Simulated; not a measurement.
# MnS (Pm-3m): the cell at rest

Task: relax MnS (Pm-3m) tightly.

Program: an electronic-structure code. Level of theory: DFT PBEsol, scalar-relativistic, plane waves, PAW; PAW set soft_1. Results are calculated unless marked as measured.

Report form: the programs' logs are mostly left out.

**1. Starting point**

Symmetry: Pm-3m, No. 221, cubic system. The conventional cell has a = 3.099 Å, b = 3.099 Å, c = 3.099 Å, α = 90.00°, β = 90.00°, γ = 90.00°. Nearest to Mn lie 8 S at 2.68 Å. Nearest to S lie 8 Mn at 2.68 Å. Farther neighbours and most contacts between anions are not listed.

**2. A magnetic order at the starting cell, 2 atoms**

Phonons depend on the magnetic state, so simple orders are compared first, at the starting cell. This run starts ferromagnetic.

input.yaml

```yaml
crystal:
  lattice:
    - [3.09904, 0.0, 0.0]
    - [0.0, 3.09904, 0.0]
    - [0.0, 0.0, 3.09904]
  atoms:
    - { symbol: Mn, position: [0.5, 0.5, 0.5], spin: 4.0 }
    - { symbol: S, position: [0.0, 0.0, 0.0] }
kpoints:
  mp_grid: { grid: [10, 10, 10] }
hamiltonian:
  xc: pbesol
  pseudopotentials: { kind: paw, paw: { folder: soft_1 }, xc_functional: pbe }
scf:
  occupations: { method: gaussian, width: 0.05 }
  max_iter: 100
output:
  forces: true
  stress: true
  eigenvalues: true
  populations: true
magnetization:
  spin_polarized: true
```

Launch:

```console
$ dft run input.yaml --threads 4 --pin off --max-ram 10240MiB --backend cpu --events-out ev --progress --plain --runs-dir out
```

The job ended after 3.2 s (4 threads of Arm Neoverse V1, shared host; peak memory 0.32 GiB).

Numbers from this step:

- magnetization: 3.283 μB
- absolute magnetization: 3.594 μB
- site moments: 3.296, -0.1388 μB
- pressure: -13.59 GPa
- volume per atom: 14.88 Å³
- gap on the k-mesh: 0 eV

The cell carries a net spin moment of 3.28 μB and an absolute one of 3.59 μB.

**3. A magnetic order at the starting cell, 4 atoms**

Phonons depend on the magnetic state, so simple orders are compared first, at the starting cell. This run starts antiferromagnetic, q = (0.5, 0.5, 0.5).

System of this step: MnS (Pm-3m). The structure is cubic, space group Pm-3m (No. 221). The conventional cell has a = 3.099 Å, b = 3.099 Å, c = 3.099 Å, α = 90.00°, β = 90.00°, γ = 90.00°. Nearest to Mn lie 8 S at 2.68 Å. S has 8 Mn at 2.68 Å nearest. Farther neighbours and most contacts between anions are not listed.

input.yaml, the sections that differ from step 2:

```yaml
crystal:
  lattice:
    - [3.09904, 3.09904, 0.0]
    - [3.09904, 0.0, 3.09904]
    - [3.09904, 0.0, -3.09904]
  atoms:
    - { symbol: Mn, position: [0.5, 0.25, 0.75], spin: 4.0 }
    - { symbol: Mn, position: [0.5, 0.75, 0.25], spin: -4.0 }
    - { symbol: S, position: [0.0, 0.0, 0.0] }
    - { symbol: S, position: [0.0, 0.5, 0.5] }
# kpoints, hamiltonian, scf, output, magnetization: as in step 2
```

It took 3.1 s on 4 threads; peak memory 0.45 GiB.

This step gave:

- absolute magnetization: 7.987 μB
- site moments: 3.766, -3.766, -5.44e-17, 5.44e-17 μB
- pressure: -5.268 GPa

The cell carries a net spin moment of 0.00 μB and an absolute one of 7.99 μB, so the moments cancel.

**4. A magnetic order at the starting cell, 4 atoms (run 2)**

Phonons depend on the magnetic state, so simple orders are compared first, at the starting cell. This run starts antiferromagnetic, q = (0, 0, 0.5).

input.yaml, the sections that differ from step 3:

```yaml
crystal:
  lattice:
    - [3.09904, 0.0, 0.0]
    - [0.0, 3.09904, 0.0]
    - [0.0, 0.0, 6.19808]
  atoms:
    - { symbol: Mn, position: [0.5, 0.5, 0.25], spin: 4.0 }
    - { symbol: Mn, position: [0.5, 0.5, 0.75], spin: -4.0 }
    - { symbol: S, position: [0.0, 0.0, 0.0] }
    - { symbol: S, position: [0.0, 0.0, 0.5] }
kpoints:
  mp_grid: { grid: [10, 10, 6] }
# hamiltonian, scf, output, magnetization: as in step 3
```

It took 7.7 s on 4 threads; peak memory 0.52 GiB; 28 s of CPU time.

The cell carries a net spin moment of 0.00 μB and an absolute one of 7.85 μB, so the moments cancel.

**5. The orders compared**

An antiferromagnetic start is carried into the relaxation if it ends more than 3 meV per atom below the ferromagnetic start.

This step gave:

* start carried on: antiferromagnetic, q = (0.5, 0.5, 0.5)

Orders, by row:

| starting order | atoms | energy from the first start (meV/atom) | largest moment (μB) | gap on mesh (eV) | net moment of the cell (μB) | order kept |
| --- | --- | --- | --- | --- | --- | --- |
| ferromagnetic | 2 | 0 | 3.3 | 0 | 3.28 | yes |
| antiferromagnetic, q = (0.5, 0.5, 0.5) | 4 | -82.1 | 3.77 | 0 | 0 | yes |
| antiferromagnetic, q = (0, 0, 0.5) | 4 | -61.9 | 3.7 | 0 | 0 | yes |

The start carried on is the antiferromagnetic, q = (0.5, 0.5, 0.5) one.

**6. Probe on a coarse mesh**

A quick single point on a coarse mesh tells whether the cell has a gap and how far it is from rest, which sets the k mesh and smearing that follow.

input.yaml, the sections that differ from step 4:

```yaml
crystal:
  lattice:
    - [3.09904, 3.09904, 0.0]
    - [3.09904, 0.0, 3.09904]
    - [3.09904, 0.0, -3.09904]
  atoms:
    - { symbol: Mn, position: [0.5, 0.25, 0.75], spin: 4.0 }
    - { symbol: Mn, position: [0.5, 0.75, 0.25], spin: -4.0 }
    - { symbol: S, position: [0.0, 0.0, 0.0] }
    - { symbol: S, position: [0.0, 0.5, 0.5] }
kpoints:
  mp_grid: { grid: [6, 6, 6] }
scf:
  occupations: { method: gaussian, width: 0.1 }
  lower_state_search: "off"
# hamiltonian, output, magnetization: as in step 4
```

Elapsed: 1.2 s, on 4 threads; peak memory 0.34 GiB.

This step gave:

| Property | Result |
| --- | --- |
| absolute magnetization | 7.986 μB |
| site moments | 3.765, -3.765, -1.59e-17, 1.59e-17 μB |
| pressure | -5.409 GPa |

The coarse mesh shows no gap and a pressure of -5.4 GPa.

**7. Relaxation**

The cell and atoms are relaxed, since residual forces and stress would shift the frequencies.

input.yaml

```yaml
crystal:
  lattice:
    - [3.09904, 3.09904, 0.0]
    - [3.09904, 0.0, 3.09904]
    - [3.09904, 0.0, -3.09904]
  atoms:
    - { symbol: Mn, position: [0.5, 0.25, 0.75], spin: 4.14 }
    - { symbol: Mn, position: [0.5, 0.75, 0.25], spin: -4.14 }
    - { symbol: S, position: [0.0, 0.0, 0.0] }
    - { symbol: S, position: [0.0, 0.5, 0.5] }
kpoints:
  mp_grid: { grid: [14, 14, 14] }
hamiltonian:
  xc: pbesol
  pseudopotentials: { kind: paw, paw: { folder: soft_1 }, xc_functional: pbe }
scf:
  occupations: { method: gaussian, width: 0.1 }
output:
  forces: true
  stress: true
  eigenvalues: true
  populations: true
  write_density: true
  write_potential: true
  elf: true
  volumetric_format: npy
magnetization:
  spin_polarized: true
relax:
  adjacent_minimum: "off"
  f_tol: 0.005
  max_steps: 80
  cell: { stress_tol: 0.05 }
```

Wall time 25 s (4 threads); peak memory 0.57 GiB.

The steps of the relaxation:

| step | energy less that of the first step (eV) | largest force component (eV/Å) | pressure (GPa) | volume (Å³) |
| --- | --- | --- | --- | --- |
| 1 | 0.0000 | 0.0000 | -5.41 | 59.53 |
| 2 | -0.0802 | 0.0000 | -2.69 | 56.44 |
| 3 | -0.1084 | 0.0000 | -0.44 | 53.70 |
| 4 | -0.1096 | 0.0000 | -0.10 | 53.20 |
| 5 | -0.1097 | 0.0000 | 0.00 | 53.05 |
| 6* | -0.1048 | 0.0000 | 0.01 | 53.05 |

Relaxation steps marked * repeat the geometry before them on a plane-wave basis chosen anew for their cell, so energy and pressure can jump there.

Forces are held to the 48 operations that the run works with; a distortion that breaks them can't arise in this run.

| cell as run | before | after | change |
| --- | --- | --- | --- |
| a (Å) | 4.383 | 4.218 | -3.8 % |
| b (Å) | 4.383 | 4.218 | -3.8 % |
| c (Å) | 4.383 | 4.218 | -3.8 % |
| volume (Å³/atom) | 14.88 | 13.26 | -10.9 % |

The relaxed structure:

```xyz
4
Lattice="2.9823 2.9823 0.0000 2.9823 0.0000 2.9823 2.9823 0.0000 -2.9823" Properties=species:S:1:pos:R:3 pbc="T T T"
Mn    4.4734    1.4911   -1.4911
Mn    4.4734    1.4911    1.4911
S     0.0000    0.0000    0.0000
S     2.9823    0.0000    0.0000
```

This step gave:

* absolute magnetization: 6.976 μB
* site moments: 3.262, -3.262, 5.92e-17, -5.92e-17 μB
* pressure: 0.008348 GPa
* volume per atom: 13.26 Å³

Spin density in the bc plane at fractional x = 0.000, with atoms of S within 0.2 Å of it.

Ten even steps from '0' (-4.63 × 1e-5 e/Å³) to '9' (4.63 × 1e-5 e/Å³), each cell a mean:
```
54555166454555
55529014454544
43454954555544
58655255455455
20764554454444
63083544555455
66254555554553
35454454544483
55454554447098
54445555654504
45455444134474
55555557923544
55445443691645
54454463374544
```
Columns run along b (4.2 Å), rows up along c (4.2 Å). Atoms in or near the plane, at fractional coordinates: S at (0.00, 0.00), S at (0.50, 0.50).

ELF in the bc plane at fractional x = 0.000, with atoms of S within 0.2 Å of it. It is the smooth field of the valence electrons, not physical close to the nuclei.

Values, 14 rows by 14 columns, each cell a mean:
```
0.11 0.40 0.78 0.73 0.43 0.22 0.20 0.20 0.20 0.27 0.55 0.79 0.68 0.26
0.61 0.72 0.76 0.56 0.27 0.18 0.22 0.24 0.20 0.19 0.36 0.66 0.77 0.68
0.81 0.76 0.56 0.27 0.16 0.27 0.43 0.49 0.39 0.21 0.17 0.36 0.66 0.79
0.60 0.50 0.27 0.16 0.27 0.56 0.73 0.76 0.69 0.45 0.21 0.17 0.36 0.55
0.31 0.24 0.17 0.27 0.56 0.76 0.78 0.77 0.79 0.71 0.45 0.21 0.19 0.27
0.21 0.19 0.24 0.50 0.76 0.72 0.40 0.25 0.51 0.79 0.69 0.39 0.20 0.20
0.21 0.21 0.31 0.60 0.81 0.61 0.11 0.02 0.25 0.77 0.76 0.49 0.24 0.20
0.20 0.20 0.27 0.55 0.79 0.68 0.26 0.11 0.40 0.78 0.73 0.43 0.22 0.20
0.24 0.20 0.19 0.36 0.66 0.77 0.68 0.61 0.72 0.76 0.56 0.27 0.18 0.22
0.49 0.39 0.21 0.17 0.36 0.66 0.79 0.81 0.76 0.56 0.27 0.16 0.27 0.43
0.76 0.69 0.45 0.21 0.17 0.36 0.55 0.60 0.50 0.27 0.16 0.27 0.56 0.73
0.77 0.79 0.71 0.45 0.21 0.19 0.27 0.31 0.24 0.17 0.27 0.56 0.76 0.78
0.25 0.51 0.79 0.69 0.39 0.20 0.20 0.21 0.19 0.24 0.50 0.76 0.72 0.40
0.02 0.25 0.77 0.76 0.49 0.24 0.20 0.21 0.21 0.31 0.60 0.81 0.61 0.11
```
Columns run along b (4.2 Å), rows up along c (4.2 Å). Atoms in or near the plane, at fractional coordinates: S at (0.00, 0.00), S at (0.50, 0.50).

Valence density in the bc plane at fractional x = 0.000, with atoms of S within 0.2 Å of it. It is the smooth field of the valence electrons, not physical close to the nuclei.

Values in e/Å³, 14 rows by 14 columns, each cell a mean:
```
0.6 1.0 1.0 0.6 0.3 0.2 0.2 0.2 0.2 0.2 0.4 0.7 1.0 0.8
1.1 1.0 0.7 0.4 0.2 0.2 0.2 0.2 0.2 0.2 0.3 0.5 0.9 1.0
0.8 0.6 0.4 0.3 0.2 0.2 0.3 0.3 0.3 0.2 0.2 0.3 0.5 0.7
0.4 0.3 0.2 0.2 0.3 0.4 0.6 0.6 0.5 0.3 0.2 0.2 0.3 0.4
0.2 0.2 0.2 0.2 0.4 0.7 1.0 1.0 0.9 0.6 0.3 0.2 0.2 0.2
0.2 0.2 0.2 0.3 0.6 1.0 1.0 0.8 1.0 0.9 0.5 0.3 0.2 0.2
0.2 0.2 0.2 0.4 0.8 1.1 0.6 0.3 0.8 1.0 0.6 0.3 0.2 0.2
0.2 0.2 0.2 0.4 0.7 1.0 0.8 0.6 1.0 1.0 0.6 0.3 0.2 0.2
0.2 0.2 0.2 0.3 0.5 0.9 1.0 1.1 1.0 0.7 0.4 0.2 0.2 0.2
0.3 0.3 0.2 0.2 0.3 0.5 0.7 0.8 0.6 0.4 0.3 0.2 0.2 0.3
0.6 0.5 0.3 0.2 0.2 0.3 0.4 0.4 0.3 0.2 0.2 0.3 0.4 0.6
1.0 0.9 0.6 0.3 0.2 0.2 0.2 0.2 0.2 0.2 0.2 0.4 0.7 1.0
0.8 1.0 0.9 0.5 0.3 0.2 0.2 0.2 0.2 0.2 0.3 0.6 1.0 1.0
0.3 0.8 1.0 0.6 0.3 0.2 0.2 0.2 0.2 0.2 0.4 0.8 1.1 0.6
```
Columns run along b (4.2 Å), rows up along c (4.2 Å). Atoms in or near the plane, at fractional coordinates: S at (0.00, 0.00), S at (0.50, 0.50).

In this step the volume went from 14.88 to 13.26 Å³/atom.

**8. Bringing the structure to rest**

The relaxation is repeated from its end on the same settings, as a check that it has come to rest.

input.yaml, the sections that differ from step 7:

```yaml
crystal:
  lattice:
    - [2.9822764377, 2.9822764377, 0.0]
    - [2.9822764377, 0.0, 2.9822764377]
    - [2.9822764377, 0.0, -2.9822764377]
  atoms:
    - { symbol: Mn, position: [0.5, 0.25, 0.75], spin: 3.59 }
    - { symbol: Mn, position: [0.5, 0.75, 0.25], spin: -3.59 }
    - { symbol: S, position: [0.0, 0.0, 0.0] }
    - { symbol: S, position: [0.0, 0.5, 0.5] }
# kpoints, hamiltonian, scf, output, magnetization, relax: as in step 7
```

Run time: 8.8 s. Hardware: 4 threads; peak memory 0.54 GiB; 33 s of CPU time.

Little changed from the start: no atom moved by 0.005 Å and no cell edge by 0.1 %.

Numbers from this step:

| Property | Result |
| --- | --- |
| site moments | 3.262, -3.262, -4.87e-17, 4.87e-17 μB |
| pressure | 0.008343 GPa |

Spin density in the bc plane at fractional x = 0.000, with atoms of S within 0.2 Å of it.

Ten even steps from '0' (-4.63 × 1e-5 e/Å³) to '9' (4.63 × 1e-5 e/Å³), each cell a mean:
```
54555166454555
55529014454544
43454954555544
58655255455455
20764554454444
63083544555455
66254555554553
35454454544483
55454554447098
54445555654504
45455444134474
55555557923544
55445443691645
54454463374544
```
Columns run along b (4.2 Å), rows up along c (4.2 Å). Atoms in or near the plane, at fractional coordinates: S at (0.00, 0.00), S at (0.50, 0.50).

Electrostatic potential energy in the bc plane at fractional x = 0.000, with atoms of S within 0.2 Å of it. With pseudopotentials it is smooth inside the atoms' cores, unlike the true potential.

Ten even steps from '_' (-28 eV) to '@' (16 eV), each cell a mean:
```
..__--%%@@@@@@@@@@@@@@**..__
__::**@@@@@@@@@@@@@@@@%%==..
**##%%@@@@@@@@@@@@@@@@@@%%**
@@@@@@@@@@@@%%##%%@@@@@@@@@@
@@@@@@@@%%**--::==##@@@@@@@@
@@@@@@@@##::______==%%@@@@@@
@@@@@@@@**__..::__::##@@@@@@
@@@@@@@@**..__..__--%%@@@@@@
@@@@@@@@%%==..__::**@@@@@@@@
@@@@@@@@@@%%****##%%@@@@@@@@
##%%@@@@@@@@@@@@@@@@@@@@@@%%
::==##@@@@@@@@@@@@@@@@%%**--
____==%%@@@@@@@@@@@@@@##::__
::__::##@@@@@@@@@@@@@@**__..
```
Columns run along b (4.2 Å; values clipped at the 3rd and 97th percentile), rows up along c (4.2 Å). Atoms in or near the plane, at fractional coordinates: S at (0.00, 0.00), S at (0.50, 0.50).

Valence density in the bc plane at fractional x = 0.000, with atoms of S within 0.2 Å of it. It is the smooth field of the valence electrons, not physical close to the nuclei.

Values in e/Å³, 14 rows by 14 columns, each cell a mean:
```
0.6 1.0 1.0 0.6 0.3 0.2 0.2 0.2 0.2 0.2 0.4 0.7 1.0 0.8
1.1 1.0 0.7 0.4 0.2 0.2 0.2 0.2 0.2 0.2 0.3 0.5 0.9 1.0
0.8 0.6 0.4 0.3 0.2 0.2 0.3 0.3 0.3 0.2 0.2 0.3 0.5 0.7
0.4 0.3 0.2 0.2 0.3 0.4 0.6 0.6 0.5 0.3 0.2 0.2 0.3 0.4
0.2 0.2 0.2 0.2 0.4 0.7 1.0 1.0 0.9 0.6 0.3 0.2 0.2 0.2
0.2 0.2 0.2 0.3 0.6 1.0 1.0 0.8 1.0 0.9 0.5 0.3 0.2 0.2
0.2 0.2 0.2 0.4 0.8 1.1 0.6 0.3 0.8 1.0 0.6 0.3 0.2 0.2
0.2 0.2 0.2 0.4 0.7 1.0 0.8 0.6 1.0 1.0 0.6 0.3 0.2 0.2
0.2 0.2 0.2 0.3 0.5 0.9 1.0 1.1 1.0 0.7 0.4 0.2 0.2 0.2
0.3 0.3 0.2 0.2 0.3 0.5 0.7 0.8 0.6 0.4 0.3 0.2 0.2 0.3
0.6 0.5 0.3 0.2 0.2 0.3 0.4 0.4 0.3 0.2 0.2 0.3 0.4 0.6
1.0 0.9 0.6 0.3 0.2 0.2 0.2 0.2 0.2 0.2 0.2 0.4 0.7 1.0
0.8 1.0 0.9 0.5 0.3 0.2 0.2 0.2 0.2 0.2 0.3 0.6 1.0 1.0
0.3 0.8 1.0 0.6 0.3 0.2 0.2 0.2 0.2 0.2 0.4 0.8 1.1 0.6
```
Columns run along b (4.2 Å), rows up along c (4.2 Å). Atoms in or near the plane, at fractional coordinates: S at (0.00, 0.00), S at (0.50, 0.50).

In this step the volume went from 13.26 to 13.26 Å³/atom.

**9. Tight relaxation**

Phonons need a cell at rest on their own settings, so the relaxation is repeated with tight tolerances on forces and stress, using the mesh and the filling of the phonon run that follows.

input.yaml, the sections that differ from step 8:

```yaml
kpoints:
  mp_grid: { grid: [16, 16, 16] }
scf:
  occupations: { method: gaussian, width: 0.15 }
output:
  forces: true
  stress: true
  eigenvalues: true
  populations: true
relax:
  adjacent_minimum: "off"
  f_tol: 0.001
  max_steps: 60
  cell: { stress_tol: 0.01 }
# crystal, hamiltonian, magnetization: as in step 8
```

Wall time 22 s (4 threads); peak memory 0.61 GiB; 83 s of CPU time.

Relaxation path:

| step | energy less that of the first step (eV) | largest force component (eV/Å) | pressure (GPa) | volume (Å³) |
| --- | --- | --- | --- | --- |
| 1 | 0.0000 | 0.0000 | -0.22 | 53.05 |
| 2 | -0.0002 | 0.0000 | -0.18 | 52.98 |
| 3 | -0.0006 | 0.0000 | -0.01 | 52.67 |
| 4* | -0.0003 | 0.0000 | -0.01 | 52.67 |

Relaxation steps marked * repeat the geometry before them on a plane-wave basis chosen anew for their cell, so energy and pressure can jump there.

Forces are held to the 48 operations that the run works with; a distortion that breaks them can't arise in this run.

| cell as run | before | after | change |
| --- | --- | --- | --- |
| a (Å) | 4.218 | 4.207 | -0.2 % |
| b (Å) | 4.218 | 4.207 | -0.2 % |
| c (Å) | 4.218 | 4.207 | -0.2 % |
| volume (Å³/atom) | 13.26 | 13.17 | -0.7 % |

The relaxed structure:

```xyz
4
Lattice="2.9752 2.9752 0.0000 2.9752 0.0000 2.9752 2.9752 0.0000 -2.9752" Properties=species:S:1:pos:R:3 pbc="T T T"
Mn    4.4627    1.4876   -1.4876
Mn    4.4627    1.4876    1.4876
S     0.0000    0.0000    0.0000
S     2.9752    0.0000    0.0000
```

This step gave:

```yaml
absolute_magnetization: 6.865 μB
site_moments: 3.208, -3.208, -1.08e-16, 1.08e-16 μB
pressure: -0.007748 GPa
volume_per_atom: 13.17 Å³
```

The forces vanish by symmetry and the pressure is -0.008 GPa, within the tolerances set. The cell now holds 13.17 Å³/atom.

**10. What came out**

- space group after relaxation (within 0.01 Å): Pm-3m
- lattice constant a: 2.975 Å
- lattice constant b: 2.975 Å
- lattice constant c: 2.975 Å
- volume per atom: 13.2 Å³

In words: The forces vanish by symmetry and the pressure is -0.008 GPa, within the tolerances set. The cell now holds 13.17 Å³/atom. The relaxation keeps the symmetry of its start, so it says nothing on stability against lower symmetry. The magnetic order is imposed (antiferromagnetic, q = (0.5, 0.5, 0.5), in the reciprocal basis of the primitive cell) and the runs use its cell of 4 atoms, a multiple of the chemical cell, so that Γ here also holds zone-boundary modes of the chemical cell; it can lower the symmetry of the database entry. The magnetic state is the one that the run reached from its starting moments; a lower one was not ruled out. The PAW files were made for PBE and serve the other functionals too.

[Logs are printed without paths, hosts, clocks, repeated set-up lines and the standing remarks that a program may print on its own settings, such as how far it seeks lower states.]

[Hosts, paths, dates, database ids (printed as entryN), source tags and the programs' standing remarks are cut or masked in the printed files.]
